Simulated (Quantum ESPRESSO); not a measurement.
# The states of the two spins in Mn2N

Wanted: the exchange-split electronic structure of Mn2N.

Calculated with Quantum ESPRESSO 7.5; PBEsol with U = 4 eV on Mn d (ortho-atomic projectors); plane waves with GBRV 1.5 PBEsol potentials, no spin-orbit coupling.

**1. Set-up**

The structure is orthorhombic, space group Pbcn (No. 60). Conventional cell: a = 4.391 Å, b = 5.623 Å, c = 4.872 Å, α = 90.00°, β = 90.00°, γ = 90.00°. Nearest to Mn lie 3 N at 1.95 to 1.98 Å. N has 6 Mn at 1.95 to 1.98 Å nearest. Farther neighbours and most contacts between anions are not listed.

Coordinates:

```cif
data_structure
_symmetry_space_group_name_H-M 'Pbcn'
_symmetry_Int_Tables_number 60
_cell_length_a 4.3907
_cell_length_b 5.6229
_cell_length_c 4.8725
_cell_angle_alpha 90.000
_cell_angle_beta 90.000
_cell_angle_gamma 90.000
_cell_volume 120.29
loop_
_atom_site_label
_atom_site_type_symbol
_atom_site_symmetry_multiplicity
_atom_site_Wyckoff_symbol
_atom_site_fract_x
_atom_site_fract_y
_atom_site_fract_z
_atom_site_occupancy
Mn1 Mn 8 d 0.74546 0.37653 0.08237 1
N1 N 4 c 0.00000 0.37217 0.75000 1
```

The cell comes from Materials Project 2023-11-01, a database of computed structures, and need not be the stable phase.

**2. Ground-state run**

This state came out lowest in a comparison of starts that is told elsewhere.

pw.in

```
&CONTROL
  calculation = 'scf'
  prefix = 'pwscf'
  outdir = './tmp'
  pseudo_dir = './pseudo'
  disk_io = 'low'
/
&SYSTEM
  ibrav = 0
  celldm(1) = 8
  nat = 12
  ntyp = 3
  ecutwfc = 40
  ecutrho = 280
  nbnd = 91
  occupations = 'smearing'
  smearing = 'fd'
  degauss = 0.00367493
  nspin = 2
  starting_magnetization(1) = 0.3
  starting_magnetization(2) = -0.3
  starting_magnetization(3) = 0
/
&ELECTRONS
  conv_thr = 2.4d-08
  electron_maxstep = 150
  mixing_beta = 0.3
/
ATOMIC_SPECIES
Mn1    54.9380 mn_pbesol_v1.5.uspp.F.UPF
Mn2    54.9380 mn_pbesol_v1.5.uspp.F.UPF
N      14.0070 n_pbesol_v1.2.uspp.F.UPF
CELL_PARAMETERS alat
   1.0371544611463    0.0000000000000    0.0000000000000
   0.0000000000000    1.3282226101311    0.0000000000000
   0.0000000000000    0.0000000000000    1.1509540518066
ATOMIC_POSITIONS crystal
Mn1     0.7454643500    0.3765306000    0.0823664100
Mn2     0.2454643500    0.1234694000    0.9176335900
Mn1     0.7545356500    0.1234694000    0.5823664100
Mn2     0.2545356500    0.3765306000    0.4176335900
Mn1     0.7454643500    0.6234694000    0.5823664100
Mn2     0.2454643500    0.8765306000    0.4176335900
Mn2     0.7545356500    0.8765306000    0.0823664100
Mn1     0.2545356500    0.6234694000    0.9176335900
N       0.0000000000    0.3721698000    0.7500000000
N       0.5000000000    0.1278302000    0.2500000000
N       0.0000000000    0.6278302000    0.2500000000
N       0.5000000000    0.8721698000    0.7500000000
K_POINTS automatic
4 4 4 0 0 0
HUBBARD {ortho-atomic}
U Mn1-3d 4.0000
U Mn2-3d 4.0000
```

Started as:

```sh
$ OMP_NUM_THREADS=1 mpirun -n 4 pw.x -nk 4 -in pw.in > pw.out
```

Output:

```text
Program PWSCF v.7.5 starts

     K-points division:     npool     =       4
     Subspace diagonalization in iterative solution of the eigenvalue problem:

     bravais-lattice index     =            0
     lattice parameter (alat)  =       8.0000  a.u.
     unit-cell volume          =     811.7873 (a.u.)^3
     number of atoms/cell      =           12
     number of atomic types    =            3
     number of electrons       =       140.00
     number of Kohn-Sham states=           91
     kinetic-energy cutoff     =      40.0000  Ry
     charge density cutoff     =     280.0000  Ry
     scf convergence threshold =      2.4E-08
     mixing beta               =       0.3000
     number of iterations used =            8  plain     mixing
     Exchange-correlation= SLA  PW   PSX  PSC
                           (   1   4  10   8   0   0   0)
     Hubbard projectors: ortho-atomic
     Hubbard parameters of DFT+U (Dudarev formulation) in eV:
     U(Mn1-3d) =  4.0000
     U(Mn2-3d) =  4.0000

     Internal variables: lda_plus_u =T, lda_plus_u_kind = 0

     Internal variables: orbital_resolved =F, hub_pot_fix =F, apply_U = F

     celldm(1)=   8.000000  celldm(2)=   0.000000  celldm(3)=   0.000000
     celldm(4)=   0.000000  celldm(5)=   0.000000  celldm(6)=   0.000000

     crystal axes: (cart. coord. in units of alat)
               a(1) = (   1.037154   0.000000   0.000000 )
               a(2) = (   0.000000   1.328223   0.000000 )
               a(3) = (   0.000000   0.000000   1.150954 )

     reciprocal axes: (cart. coord. in units 2 pi/alat)
               b(1) = (  0.964177  0.000000  0.000000 )
               b(2) = (  0.000000  0.752886  0.000000 )
               b(3) = (  0.000000  0.000000  0.868844 )

     PseudoPot. # 1 for Mn read from file:
     mn_pbesol_v1.5.uspp.F.UPF
     Pseudo is Ultrasoft + core correction, Zval = 15.0

     PseudoPot. # 2 for Mn read from file:
     mn_pbesol_v1.5.uspp.F.UPF
     Pseudo is Ultrasoft + core correction, Zval = 15.0

     PseudoPot. # 3 for N  read from file:
     n_pbesol_v1.2.uspp.F.UPF
     Pseudo is Ultrasoft + core correction, Zval =  5.0

     atomic species   valence    mass     pseudopotential
     Mn1              15.00    54.93800     Mn( 1.00)
     Mn2              15.00    54.93800     Mn( 1.00)
     N                 5.00    14.00700     N ( 1.00)

     Starting magnetic structure
     atomic species   magnetization
     Mn1             0.300
     Mn2            -0.300
     N               0.000

     No symmetry found

   Cartesian axes

     site n.     atom                  positions (alat units)
         1        Mn1    tau(   1) = (   0.7731617   0.5001165   0.0948000  )
         2        Mn2    tau(   2) = (   0.2545844   0.1639948   1.0561541  )
         3        Mn1    tau(   3) = (   0.7825700   0.1639948   0.6702770  )
         4        Mn2    tau(   4) = (   0.2639928   0.5001165   0.4806771  )
         5        Mn1    tau(   5) = (   0.7731617   0.8281062   0.6702770  )
         6        Mn2    tau(   6) = (   0.2545844   1.1642278   0.4806771  )
         7        Mn2    tau(   7) = (   0.7825700   1.1642278   0.0948000  )
         8        Mn1    tau(   8) = (   0.2639928   0.8281062   1.0561541  )
         9        N      tau(   9) = (   0.0000000   0.4943243   0.8632155  )
        10        N      tau(  10) = (   0.5185772   0.1697870   0.2877385  )
        11        N      tau(  11) = (   0.0000000   0.8338983   0.2877385  )
        12        N      tau(  12) = (   0.5185772   1.1584356   0.8632155  )

     number of k points=    36  Fermi-Dirac smearing, width (Ry)=  0.0037
                       cart. coord. in units 2pi/alat
        k(    1) = (   0.0000000   0.0000000   0.0000000), wk =   0.0156250
        k(    2) = (   0.0000000   0.0000000   0.2172111), wk =   0.0312500
        k(    3) = (   0.0000000   0.0000000  -0.4344222), wk =   0.0156250
        k(    4) = (   0.0000000   0.1882215   0.0000000), wk =   0.0312500
        k(    5) = (   0.0000000   0.1882215   0.2172111), wk =   0.0312500
        [... 31 further k-points ...]

     Dense  grid:    64209 G-vectors     FFT dimensions: (  45,  60,  50)

     Smooth grid:    27743 G-vectors     FFT dimensions: (  36,  45,  40)

     Check: negative core charge=   -0.000067
     Generating pointlists ...
     new r_m :   0.1896 (alat units)  1.5164 (a.u.) for type    1
     new r_m :   0.1896 (alat units)  1.5164 (a.u.) for type    2
     new r_m :   0.1896 (alat units)  1.5164 (a.u.) for type    3

     Initial potential from superposition of free atoms

     starting charge     135.9993, renormalised to     140.0000

     STARTING HUBBARD OCCUPATIONS:

     =================== HUBBARD OCCUPATIONS ===================
     ------------------------ ATOM    1 ------------------------
     Tr[ns(  1)] (up, down, total) =   5.00000  0.00000  5.00000
     Atomic magnetic moment for atom   1 =   5.00000
     [... lines left out ...]
     ------------------------ ATOM    2 ------------------------
     Tr[ns(  2)] (up, down, total) =   0.00000  5.00000  5.00000
     Atomic magnetic moment for atom   2 =  -5.00000
     [... lines left out ...]
     ------------------------ ATOM    3 ------------------------
[...]
Atomic magnetic moment for atom   1 =   3.99528
     [... lines left out ...]
     ------------------------ ATOM    2 ------------------------
     Tr[ns(  2)] (up, down, total) =   0.46284  4.45814  4.92098
     Atomic magnetic moment for atom   2 =  -3.99529
     [... lines left out ...]
     ------------------------ ATOM    3 ------------------------
     Tr[ns(  3)] (up, down, total) =   4.38559  0.43068  4.81627
     Atomic magnetic moment for atom   3 =   3.95490
     [... lines left out ...]
     ------------------------ ATOM    4 ------------------------
     Tr[ns(  4)] (up, down, total) =   0.43071  4.38562  4.81634
     Atomic magnetic moment for atom   4 =  -3.95491
     [... lines left out ...]
     ------------------------ ATOM    5 ------------------------
     Tr[ns(  5)] (up, down, total) =   4.39029  0.41561  4.80590
     Atomic magnetic moment for atom   5 =   3.97467
     [... lines left out ...]
     ------------------------ ATOM    6 ------------------------
     Tr[ns(  6)] (up, down, total) =   0.41564  4.39033  4.80596
     Atomic magnetic moment for atom   6 =  -3.97469
     [... lines left out ...]
     ------------------------ ATOM    7 ------------------------
     Tr[ns(  7)] (up, down, total) =   0.44840  4.37189  4.82030
     Atomic magnetic moment for atom   7 =  -3.92349
     [... lines left out ...]
     ------------------------ ATOM    8 ------------------------
     Tr[ns(  8)] (up, down, total) =   4.37184  0.44843  4.82027
     Atomic magnetic moment for atom   8 =   3.92340
     [... lines left out ...]
     Number of occupied Hubbard levels =   38.7271

     total energy              =   -1766.00206705 Ry
     estimated scf accuracy    <       8.40019288 Ry

     total magnetization       =    -0.00 Bohr mag/cell
     absolute magnetization    =    31.77 Bohr mag/cell

     iteration #  2     ecut=    40.00 Ry     beta= 0.30
     Davidson diagonalization with overlap
     ethr =  6.00E-03,  avg # of iterations =  2.1

     total energy              =   -1767.59161386 Ry
     estimated scf accuracy    <       0.35716593 Ry

     total magnetization       =     0.00 Bohr mag/cell
     absolute magnetization    =    32.20 Bohr mag/cell

     [... further iterations left out ...]

     iteration # 20     ecut=    40.00 Ry     beta= 0.30
     Davidson diagonalization with overlap
     ethr =  3.82E-11,  avg # of iterations =  2.7

     total energy              =   -1767.73995720 Ry
     estimated scf accuracy    <       0.00000003 Ry

     total magnetization       =     0.00 Bohr mag/cell
     absolute magnetization    =    31.62 Bohr mag/cell

     iteration # 21     ecut=    40.00 Ry     beta= 0.30
     Davidson diagonalization with overlap
     ethr =  2.48E-11,  avg # of iterations =  2.6

     Magnetic moment per site  (integrated on atomic sphere of radius R)
     atom   1 (R=0.190)  charge= 12.0413  magn=  3.2528
     atom   2 (R=0.190)  charge= 12.0428  magn= -3.2534
     atom   3 (R=0.190)  charge= 12.0171  magn=  3.3398
     atom   4 (R=0.190)  charge= 12.0156  magn= -3.3392
     atom   5 (R=0.190)  charge= 12.0220  magn=  3.2648
     atom   6 (R=0.190)  charge= 12.0235  magn= -3.2654
     atom   7 (R=0.190)  charge= 12.0327  magn= -3.2551
     atom   8 (R=0.190)  charge= 12.0311  magn=  3.2545
     atom   9 (R=0.190)  charge=  4.3339  magn= -0.0324
     atom  10 (R=0.190)  charge=  4.3322  magn=  0.0324
     atom  11 (R=0.190)  charge=  4.3329  magn=  0.0248
     atom  12 (R=0.190)  charge=  4.3313  magn= -0.0248

     End of self-consistent calculation

     =================== HUBBARD OCCUPATIONS ===================
     ------------------------ ATOM    1 ------------------------
     Tr[ns(  1)] (up, down, total) =   4.66891  0.82308  5.49199
     Atomic magnetic moment for atom   1 =   3.84583
     [... lines left out ...]
     ------------------------ ATOM    2 ------------------------
     Tr[ns(  2)] (up, down, total) =   0.82307  4.66890  5.49197
     Atomic magnetic moment for atom   2 =  -3.84583
     [... lines left out ...]
     ------------------------ ATOM    3 ------------------------
     Tr[ns(  3)] (up, down, total) =   4.68263  0.74226  5.42489
     Atomic magnetic moment for atom   3 =   3.94037
     [... lines left out ...]
     ------------------------ ATOM    4 ------------------------
     Tr[ns(  4)] (up, down, total) =   0.74226  4.68263  5.42489
     Atomic magnetic moment for atom   4 =  -3.94038
     [... lines left out ...]
     ------------------------ ATOM    5 ------------------------
     Tr[ns(  5)] (up, down, total) =   4.65447  0.79507  5.44954
     Atomic magnetic moment for atom   5 =   3.85940
     [... lines left out ...]
     ------------------------ ATOM    6 ------------------------
     Tr[ns(  6)] (up, down, total) =   0.79506  4.65446  5.44952
     Atomic magnetic moment for atom   6 =  -3.85940
     [... lines left out ...]
     ------------------------ ATOM    7 ------------------------
     Tr[ns(  7)] (up, down, total) =   0.81689  4.66067  5.47756
     Atomic magnetic moment for atom   7 =  -3.84378
     [... lines left out ...]
     ------------------------ ATOM    8 ------------------------
     Tr[ns(  8)] (up, down, total) =   4.66067  0.81690  5.47757
     Atomic magnetic moment for atom   8 =   3.84378
     [... lines left out ...]
     Number of occupied Hubbard levels =   43.6879

     [... lines left out ...]
     the Fermi energy is    17.9443 ev

!    total energy              =   -1767.73995722 Ry
     estimated scf accuracy    <          9.4E-09 Ry
     smearing contrib. (-TS)   =      -0.00247882 Ry
     internal energy E=F+TS    =   -1767.73747839 Ry

     The total energy is F=E-TS. E is the sum of the following terms:
     one-electron contribution =    -731.30874733 Ry
     hartree contribution      =     449.07827083 Ry
     xc contribution           =    -234.34753514 Ry
     ewald contribution        =   -1252.26495761 Ry
     Hubbard energy            =       1.10549085 Ry

     total magnetization       =     0.00 Bohr mag/cell
     absolute magnetization    =    31.62 Bohr mag/cell

     convergence has been achieved in  21 iterations

=------------------------------------------------------------------------------=
   JOB DONE.
=------------------------------------------------------------------------------=
```

Run time: 3.6 min. Hardware: 4 MPI ranks of Intel Xeon Platinum 8488C (Sapphire Rapids), shared host; peak memory 1 GiB; 14 min of CPU time.

Spin moment in the atom's sphere by atom:

```csv
atom,spin moment in the atom's sphere (μB)
Mn1,3.25
Mn2,-3.25
Mn3,3.34
Mn4,-3.34
Mn5,3.26
Mn6,-3.27
Mn7,-3.26
Mn8,3.25
N9,-0.03
N10,0.03
N11,0.02
N12,-0.02
```

This step gave:

* smearing term TS: 0.03373 eV
* magnetization: 0 μB
* absolute magnetization: 31.62 μB
* final state: antiferromagnetic

(Part 1 of 2 ends here.)

[Logs and program files are shortened in this print: banners, set-up blocks, solver, clock and traceback lines can be left out without a mark of their own.]

[Logs are printed without paths, hosts, clocks, repeated set-up lines and the standing remarks that a program may print on its own settings, such as how far it seeks lower states.]

[Hosts, paths, dates, database ids (printed as entryN), source tags and the programs' standing remarks are cut or masked in the printed files.]

[Where a cell is said to come from a database of computed structures, the database is the Materials Project.]
